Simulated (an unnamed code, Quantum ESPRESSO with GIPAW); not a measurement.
# SiP2O7: telling polymorphs apart by 29Si NMR

All values are calculated: GIPAW with PBEsol, plane-wave PAW files from pslibrary 1.0.0 recipes, without spin-orbit coupling (Quantum ESPRESSO with GIPAW, a patched development version). Shifts follow from reference lines fitted to measured solids with this functional and these files. 29Si: δ = (325.3 − σ), zero at TMS, fitted to 10 measured values, from Al2Si2O5(OH)4, BaSiO3, CaAl2Si2H4O10, Li2Si2O5, LiAlSi2O6, Na2Si2O5, SiO2 and SrLi2SiO4, with a scatter of 1.6 ppm r.m.s., with σ taken with the shape term of a sphere. Kinds of site that fitted badly were split off after the misses were seen, so the scatter is that of the points kept. Spans are on the shift scale, from tensors without the shape term.

Some cells are computed entries of the Materials Project and may be hypothetical forms.

2 structures of SiP2O7 from crystal databases, some of which may be hypothetical or stable only far from ambient conditions:

```tsv
form	space group	atoms in the primitive cell	its edges (Å)	geometry	Si sites
A	P2_1/c	20	4.35, 7.24, 6.36	atoms relaxed	SiO6 (2 atoms)
B	P6_3/m	20	4.71, 4.71, 12.00	atoms relaxed	SiO6 (2 atoms)
```

One of them gives these 29Si lines:

```tsv
δ_iso (ppm)	relative area	span (ppm)
-207.9	1	34.8
```

Simulated spectrum, 29Si MAS at 40 kHz, 23.5 T (198.9 MHz), lines broadened by 0.8 ppm; rigid lattice, with dipolar and J couplings left out: a single narrow line at -207.9 ppm.

Q: Which of the structures gives this set of lines?

Form A (P2_1/c). The calculated lines of all forms:

```tsv
form	δ_iso (ppm)	relative area	span (ppm)
A	-207.9	1	34.8
B	-207.1	1	2.2
```

What tells it apart: from B, the span (35 against 2 ppm).

Measured cost of this study's runs, whether or not they are used above (PBEsol, SiP2O7, 20 atoms), on shared hosts:

| program | run | k-mesh | cutoff | hardware | wall time |
| --- | --- | --- | --- | --- | --- |
| unnamed code | SCF and fields at the nuclei | 4×4×2 | 420 eV | 4 threads of Arm Neoverse N1 | 4 s |
| unnamed code | SCF and fields at the nuclei | 4×3×3 | 420 eV | 4 threads of Arm Neoverse V2 | 3 s |

Each time is that of one step. Some steps read the files of earlier runs, which need not all be listed here.

[Logs are printed without paths, hosts, clocks, repeated set-up lines and the standing remarks that a program may print on its own settings, such as how far it seeks lower states.]

[Hosts, paths, dates, database ids (printed as entryN), source tags and the programs' standing remarks are cut or masked in the printed files.]

[This study's Quantum ESPRESSO runs used a patched development version (8.0dev).]
